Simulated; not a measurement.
**Optical spectrum of BN, level by level**

Aim: to see which settings the spectrum of BN depends on, and what each costs. The cell comes from an older database entry, whose edges can differ from later determinations, mostly by under a per cent.

Program: an electronic-structure code. Level of theory: DFT, PBE, plane-wave PAW, default files, scalar-relativistic, independent-particle optical response without local fields. Results are calculated unless marked as measured.

This is a report of a sequence of runs, with most program output left out.

The database entry behind the starting cell has ideal inner coordinates that were not refined, so it need not match the best structure at ambient conditions.

In doubt: masses and optical values from hybrid runs of this build are listed as unsure, which bears on optical spectra.

## 1. Starting point

The structure is hexagonal, space group P6_3mc (No. 186). The conventional cell has a = 2.536 Å, b = 2.536 Å, c = 4.199 Å, α = 90.00°, β = 90.00°, γ = 120.00°. Nearest to N lie 4 B at 1.56 to 1.57 Å. Nearest to B lie 4 N at 1.56 to 1.57 Å. Farther neighbours and most contacts between anions are not listed.

## 2. Spectrum

The spectrum is a sum over vertical transitions between filled and empty bands at the fixed density, so many empty bands are needed.

Contents of input.yaml:

```yaml
crystal:
  lattice:
    - [2.536, 0.0, 0.0]
    - [-1.268, 2.196240424, 0.0]
    - [0.0, 0.0, 4.199]
  atoms:
    - { symbol: "N", position: [0.3333333333, 0.6666666667, 0.875] }
    - { symbol: "N", position: [0.6666666667, 0.3333333333, 0.375] }
    - { symbol: B, position: [0.3333333333, 0.6666666667, 0.5] }
    - { symbol: B, position: [0.6666666667, 0.3333333333, 0.0] }
kpoints:
  mp_grid: { grid: [10, 10, 5] }
scf:
  occupations: { method: fixed }
hamiltonian:
  xc: pbe
  pseudopotentials: { kind: paw }
output:
  optics:
    e_range: [0, 20]
    de: 0.05
    sigma: 0.1
    nscf_kmesh: { grid: [12, 12, 6] }
    bands: { spectra_wanted_up_to: 20 }
```

On the command line:

```console
$ dft run input.yaml --threads 4 --pin off --max-ram 8192MiB --backend cpu --events-out ev --progress --plain --runs-dir out
```

Wall time 15 s (4 threads of Intel Xeon Platinum 8488C (Sapphire Rapids), shared host); peak memory 0.75 GiB; 58 s of CPU time.

Read-outs, printed or worked out from the files:

- electronic dielectric constant ε∞, mean over x, y and z (by symmetry where fewer were run): 4.708
- absorption onset, first axis (α over 10⁴ cm⁻¹, or the direct gap if that lies higher): 8.508 eV
- main peak of Im epsilon, first axis: 10.77 eV
- least direct gap on the mesh: 8.361 eV
- bands summed: 24
- spectra valid up to: 28.23 eV
- program's estimate of the k-sum error in Im epsilon: 0.04 %
- electrons in the f-sum: 12.79

The Im ε has structure finer than the step of the table below, so its rows give means over 1 eV, whole bins alone (the curve runs from 0 to 20 eV). Peaks (eV: height): E ∥ x or y 10.8: 18.6; E ∥ z 10.7: 15.6, 13.6: 10.0.

Im ε against photon energy; means over each step:

| photon energy (eV) | E ∥ x or y | E ∥ z |
| --- | --- | --- |
| 7 | 0 | 0 |
| 8 | 0.00456 | 0.0169 |
| 9 | 0.680 | 2.71 |
| 10 | 5.07 | 10.2 |
| 11 | 14.9 | 13.7 |
| 12 | 12.3 | 8.60 |
| 13 | 8.11 | 8.39 |
| 14 | 8.08 | 8.20 |
| 15 | 5.83 | 5.17 |
| 16 | 3.91 | 3.75 |
| 17 | 2.96 | 2.49 |
| 18 | 2.11 | 1.67 |
| 19 | 1.79 | 1.44 |

## 3. Base functional on a coarse mesh, 8×8×4

To tell the functional's effect from that of the sum over k, the base functional is repeated as a sum at the points of a coarse mesh.

input.yaml, the sections that differ from step 2:

```yaml
kpoints:
  mp_grid: { grid: [6, 6, 3] }
scf:
  occupations: { method: fixed }
  n_extra_bands: 16
output:
  optics:
    e_range: [0, 12]
    de: 0.05
    sigma: 0.2
    nscf_kmesh: { grid: [8, 8, 4] }
    kdotp_interpolation: "off"
    bands: scf
# crystal, hamiltonian: as in step 2
```

The job ended after 0.97 s (4 threads; peak memory 0.4 GiB).

Numbers from this step:

```
electronic dielectric constant ε∞, mean over x, y and z (by symmetry where fewer were run) : 4.668
least direct gap on the mesh                                                               : 8.357 eV
spectra valid up to                                                                        : 27.93 eV
electrons in the f-sum                                                                     : 12.80
```

The sum runs over mesh points 0.37 Å⁻¹ apart with no interpolation, so peaks are partly noise of the mesh and static values carry its error.

The runs together, line E ∥ x or y. The Im ε, E ∥ x or y by photon energy; read off at these points:

| photon energy (eV) | base run | base functional on a coarse mesh, 8×8×4 |
| --- | --- | --- |
| 8.0 | 0 | 3.7e-4 |
| 9.0 | 0.608 | 0.572 |
| 10.0 | 3.79 | 3.72 |
| 10.6 | 14.0 | 21.5 |
| 10.8 | 18.4 | 18.7 |
| 11.0 | 15.9 | 13.8 |
| 11.8 | 14.3 | 11.5 |
| 12.0 | 12.9 | 11.9 |
| 13.0 | 7.73 | - |
| 14.0 | 8.07 | - |
| 15.0 | 5.84 | - |
| 16.0 | 3.79 | - |
| 17.0 | 2.94 | - |
| 18.0 | 1.99 | - |
| 19.0 | 1.78 | - |
| 20.0 | 1.42 | - |

ε∞ goes from 4.71 to 4.67 and the least direct gap stays at 8.36 eV, in 6.5 % of the base run's time. The lines are 0.2 eV wide here and 0.1 eV there, which moves peaks by itself. This run lacks the estimate for the higher bands; the summed bands alone gave 4.66 in the other.

## 4. Hybrid HSE06

With a share of exact exchange the empty bands move up; the electron-hole attraction is still left out at this level.

This step: DFT, HSE06, plane-wave PAW, default files, scalar-relativistic, independent-particle optical response without local fields.

Changes to input.yaml since step 3:

```diff
@@ -16,3 +16,3 @@
 hamiltonian:
-  xc: pbe
+  xc: hse06
   pseudopotentials: { kind: paw }
@@ -24,3 +24,2 @@
     nscf_kmesh: { grid: [8, 8, 4] }
-    kdotp_interpolation: "off"
     bands: scf
```

Wall time 88 s (4 threads); peak memory 0.69 GiB; 5.3 min of CPU time.

This step gave:

- electronic dielectric constant ε∞, mean over x, y and z (by symmetry where fewer were run): 4.085
- least direct gap on the mesh: 10.02 eV
- spectra valid up to: 26.15 eV
- electrons in the f-sum: 14.26

The sum runs over mesh points 0.37 Å⁻¹ apart with no interpolation, so peaks are partly noise of the mesh and static values carry its error.

The runs together, line E ∥ x or y. Table of Im ε, E ∥ x or y by photon energy; read off at these points:

| photon energy (eV) | yardstick | hybrid HSE06 |
| --- | --- | --- |
| 8.000 | 3.7e-4 | 0 |
| 8.250 | 0.0203 | 0 |
| 8.500 | 0.251 | 0 |
| 8.750 | 0.380 | 0 |
| 9.000 | 0.572 | 0 |
| 9.250 | 1.00 | 0 |
| 9.500 | 2.18 | 1.1e-5 |
| 9.750 | 1.79 | 0.00208 |
| 10.000 | 3.72 | 0.0602 |
| 10.250 | 9.33 | 0.296 |
| 10.500 | 18.3 | 0.387 |
| 10.650 | 21.9 | 0.508 |
| 10.750 | 20.2 | 0.632 |
| 11.000 | 13.8 | 0.854 |
| 11.250 | 9.99 | 1.98 |
| 11.500 | 9.42 | 1.53 |
| 11.750 | 11.4 | 3.84 |
| 12.000 | 11.9 | 7.46 |

Against “base functional on a coarse mesh, 8×8×4”: ε∞ goes from 4.67 to 4.08 and the least direct gap goes from 8.36 to 10.0 eV, at 91 times that run's time.

## 5. Functional LDA

Another local or semilocal functional on the same cell shows how much of the result is the choice of functional.

This step: DFT, LDA, plane-wave PAW, default files, scalar-relativistic, independent-particle optical response without local fields.

Changes to input.yaml since step 4:

```diff
@@ -11,8 +11,7 @@
 kpoints:
-  mp_grid: { grid: [6, 6, 3] }
+  mp_grid: { grid: [10, 10, 5] }
 scf:
   occupations: { method: fixed }
-  n_extra_bands: 16
 hamiltonian:
-  xc: hse06
+  xc: lda
   pseudopotentials: { kind: paw }
@@ -20,6 +19,6 @@
   optics:
-    e_range: [0, 12]
+    e_range: [0, 20]
     de: 0.05
-    sigma: 0.2
-    nscf_kmesh: { grid: [8, 8, 4] }
-    bands: scf
+    sigma: 0.1
+    nscf_kmesh: { grid: [12, 12, 6] }
+    bands: { spectra_wanted_up_to: 20 }
```

It took 15 s on 4 threads; peak memory 0.75 GiB; 58 s of CPU time.

This step gave:

```
electronic dielectric constant ε∞, mean over x, y and z (by symmetry where fewer were run) : 4.755
absorption onset, first axis (α over 10⁴ cm⁻¹, or the direct gap if that lies higher)      : 8.393 eV
main peak of Im epsilon, first axis                                                        : 10.67 eV
least direct gap on the mesh                                                               : 8.234 eV
spectra valid up to                                                                        : 28.04 eV
electrons in the f-sum                                                                     : 12.77
```

The runs together, line E ∥ x or y. The Im ε, E ∥ x or y by photon energy; read off at these points:

| photon energy (eV) | base run | functional LDA |
| --- | --- | --- |
| 8.00 | 0 | 0 |
| 8.50 | 0.0598 | 0.224 |
| 9.00 | 0.608 | 0.725 |
| 9.50 | 1.62 | 2.04 |
| 10.00 | 3.79 | 7.13 |
| 10.50 | 10.1 | 13.9 |
| 10.65 | 16.5 | 18.6 |
| 10.75 | 18.6 | 18.0 |
| 11.00 | 15.9 | 14.1 |
| 11.50 | 12.8 | 13.1 |
| 11.80 | 14.3 | 13.7 |
| 12.00 | 12.9 | 12.1 |
| 12.50 | 9.33 | 8.87 |
| 13.00 | 7.73 | 7.71 |
| 13.50 | 8.16 | 8.27 |
| 14.00 | 8.07 | 7.83 |
| 14.50 | 7.26 | 6.98 |
| 15.00 | 5.84 | 5.79 |
| 15.50 | 4.71 | 4.56 |
| 16.00 | 3.79 | 3.77 |
| 16.50 | 3.49 | 3.43 |
| 17.00 | 2.94 | 2.86 |
| 17.50 | 2.49 | 2.39 |
| 18.00 | 1.99 | 1.98 |
| 18.50 | 2.04 | 2.00 |
| 19.00 | 1.78 | 1.74 |
| 19.50 | 1.57 | 1.54 |
| 20.00 | 1.42 | 1.38 |

ε∞ goes from 4.71 to 4.75, the least direct gap goes from 8.36 to 8.23 eV, the onset goes from 8.51 to 8.39 eV and the main peak goes from 10.8 to 10.7 eV, at about the same cost.

## 6. Functional r2SCAN

The geometry of step 2 again, with the functional and the cutoff changed.

One rung up from the GGA: a meta-GGA.

This step: DFT, r2SCAN, plane-wave PAW, default files, scalar-relativistic, independent-particle optical response without local fields.

Changes to input.yaml since step 5:

```diff
@@ -15,3 +15,3 @@
 hamiltonian:
-  xc: lda
+  xc: r2scan
   pseudopotentials: { kind: paw }
```

Total energies of two functionals don't compare. The cutoff isn't typed and follows the default for these files.

Elapsed: 17 s, on 4 threads; peak memory 0.82 GiB; 67 s of CPU time.

Read-outs, printed or worked out from the files:

- electronic dielectric constant ε∞, mean over x, y and z (by symmetry where fewer were run): 4.422
- absorption onset, first axis (α over 10⁴ cm⁻¹, or the direct gap if that lies higher): 9.205 eV
- main peak of Im epsilon, first axis: 11.53 eV
- least direct gap on the mesh: 9.070 eV
- spectra valid up to: 29.75 eV
- program's estimate of the k-sum error in Im epsilon: 0.05 %
- electrons in the f-sum: 13.42

The runs together, line E ∥ x or y. Im ε, E ∥ x or y against photon energy; read off at these points:

| photon energy (eV) | base run | functional r2SCAN |
| --- | --- | --- |
| 8.00 | 0 | 0 |
| 8.50 | 0.0598 | 0 |
| 9.00 | 0.608 | 0.00305 |
| 9.50 | 1.62 | 0.415 |
| 10.00 | 3.79 | 0.987 |
| 10.50 | 10.1 | 2.35 |
| 10.75 | 18.6 | 3.88 |
| 11.00 | 15.9 | 7.59 |
| 11.50 | 12.8 | 17.2 |
| 11.80 | 14.3 | 14.9 |
| 12.00 | 12.9 | 12.5 |
| 12.50 | 9.33 | 13.2 |
| 13.00 | 7.73 | 10.9 |
| 13.50 | 8.16 | 8.20 |
| 14.00 | 8.07 | 7.42 |
| 14.50 | 7.26 | 8.23 |
| 15.00 | 5.84 | 7.62 |
| 15.50 | 4.71 | 6.77 |
| 16.00 | 3.79 | 5.45 |
| 16.50 | 3.49 | 4.37 |
| 17.00 | 2.94 | 3.57 |
| 17.50 | 2.49 | 3.32 |
| 18.00 | 1.99 | 2.84 |
| 18.50 | 2.04 | 2.42 |
| 19.00 | 1.78 | 1.99 |
| 19.50 | 1.57 | 1.98 |
| 20.00 | 1.42 | 1.78 |

ε∞ goes from 4.71 to 4.42, the least direct gap goes from 8.36 to 9.07 eV, the onset goes from 8.51 to 9.21 eV and the main peak goes from 10.8 to 11.5 eV, at about the same cost.

## 7. Static response with local fields, r2SCAN

A static field by perturbation theory: the induced potential is included, and the Born charges come with it.

This step: DFT, r2SCAN, plane-wave PAW, default files, scalar-relativistic, static field response by perturbation theory with local fields.

Changes to input.yaml since step 6:

```diff
@@ -17,8 +17,2 @@
   pseudopotentials: { kind: paw }
-output:
-  optics:
-    e_range: [0, 20]
-    de: 0.05
-    sigma: 0.1
-    nscf_kmesh: { grid: [12, 12, 6] }
-    bands: { spectra_wanted_up_to: 20 }
+dielectric: {}
```

The job ended after 15 s (4 threads; peak memory 0.76 GiB).

This step gave:

- electronic dielectric constant ε∞, mean over x, y and z (by symmetry where fewer were run): 4.454

ε∞ with local fields:

```
4.40 0.00 0.00
0.00 4.40 0.00
0.00 0.00 4.56
```

Diagonal elements. Born, by row:

| atom | Z*xx (e) | Z*yy (e) | Z*zz (e) |
| --- | --- | --- | --- |
| N1 | -1.917 | -1.917 | -2.019 |
| N2 | -1.917 | -1.917 | -2.019 |
| B3 | 1.917 | 1.917 | 2.019 |
| B4 | 1.917 | 1.917 | 2.019 |

The principal values of the ε∞ with local fields are 4.40, 4.40 and 4.56.

## 8. The ladder

Missteps, static runs and runs along another axis are left out of this table.

Times are for 4 threads of Intel Xeon Platinum 8488C (Sapphire Rapids), shared host. The series side by side:

| no. | run | electronic dielectric constant ε∞, mean over x, y and z (by symmetry where fewer were run) | least direct gap on the mesh (eV) | time | memory (GiB) |
| --- | --- | --- | --- | --- | --- |
| 1 | spectrum | 4.708 | 8.361 | 15 s | 0.75 |
| 2 | base functional on a coarse mesh, 8×8×4 (k not converged) | 4.668 | 8.357 | 0.97 s | 0.40 |
| 3 | hybrid HSE06 (k not converged) | 4.085 | 10.02 | 88 s | 0.69 |
| 4 | functional LDA | 4.755 | 8.234 | 15 s | 0.75 |
| 5 | functional r2SCAN | 4.422 | 9.070 | 17 s | 0.82 |

## 9. Summary of results

| Quantity | Value |
| --- | --- |
| electronic dielectric constant ε∞, mean over x, y and z (by symmetry where fewer were run) (independent particles) | 4.71 |
| absorption onset, first axis (α over 10⁴ cm⁻¹, or the direct gap if that lies higher) | 8.51 eV |
| main peak of Im epsilon, first axis | 10.8 eV |
| electronic dielectric constant ε∞, mean over x, y and z (by symmetry where fewer were run) (static response with local fields, r2SCAN) | 4.45 |

ε∞ moves most in “hybrid HSE06, against base functional on a coarse mesh, 8×8×4” (-12 %), “functional r2SCAN” (-6 %) and “functional LDA” (+1 %). The absorption coefficient passes 10⁴ cm⁻¹ at 8.51 eV, in the ultraviolet, so the visible is passed. Across the runs of step 8 the electronic dielectric constant ε∞, mean over x, y and z (by symmetry where fewer were run) runs from 4.08 (hybrid HSE06 (k not converged)) to 4.75 (functional LDA), while the wall time spans a factor of 91. In the base spectrum excitons and phonon-assisted transitions are missing, and so are local fields; PBE gaps are as a rule too small, which pulls the onset down and ε∞ up. In the base run ε includes the program's bounded estimate of what the bands above those summed add.

[Logs are printed without paths, hosts, clocks, repeated set-up lines and the standing remarks that a program may print on its own settings, such as how far it seeks lower states.]

[Hosts, paths, dates, database ids (printed as entryN), source tags and the programs' standing remarks are cut or masked in the printed files.]
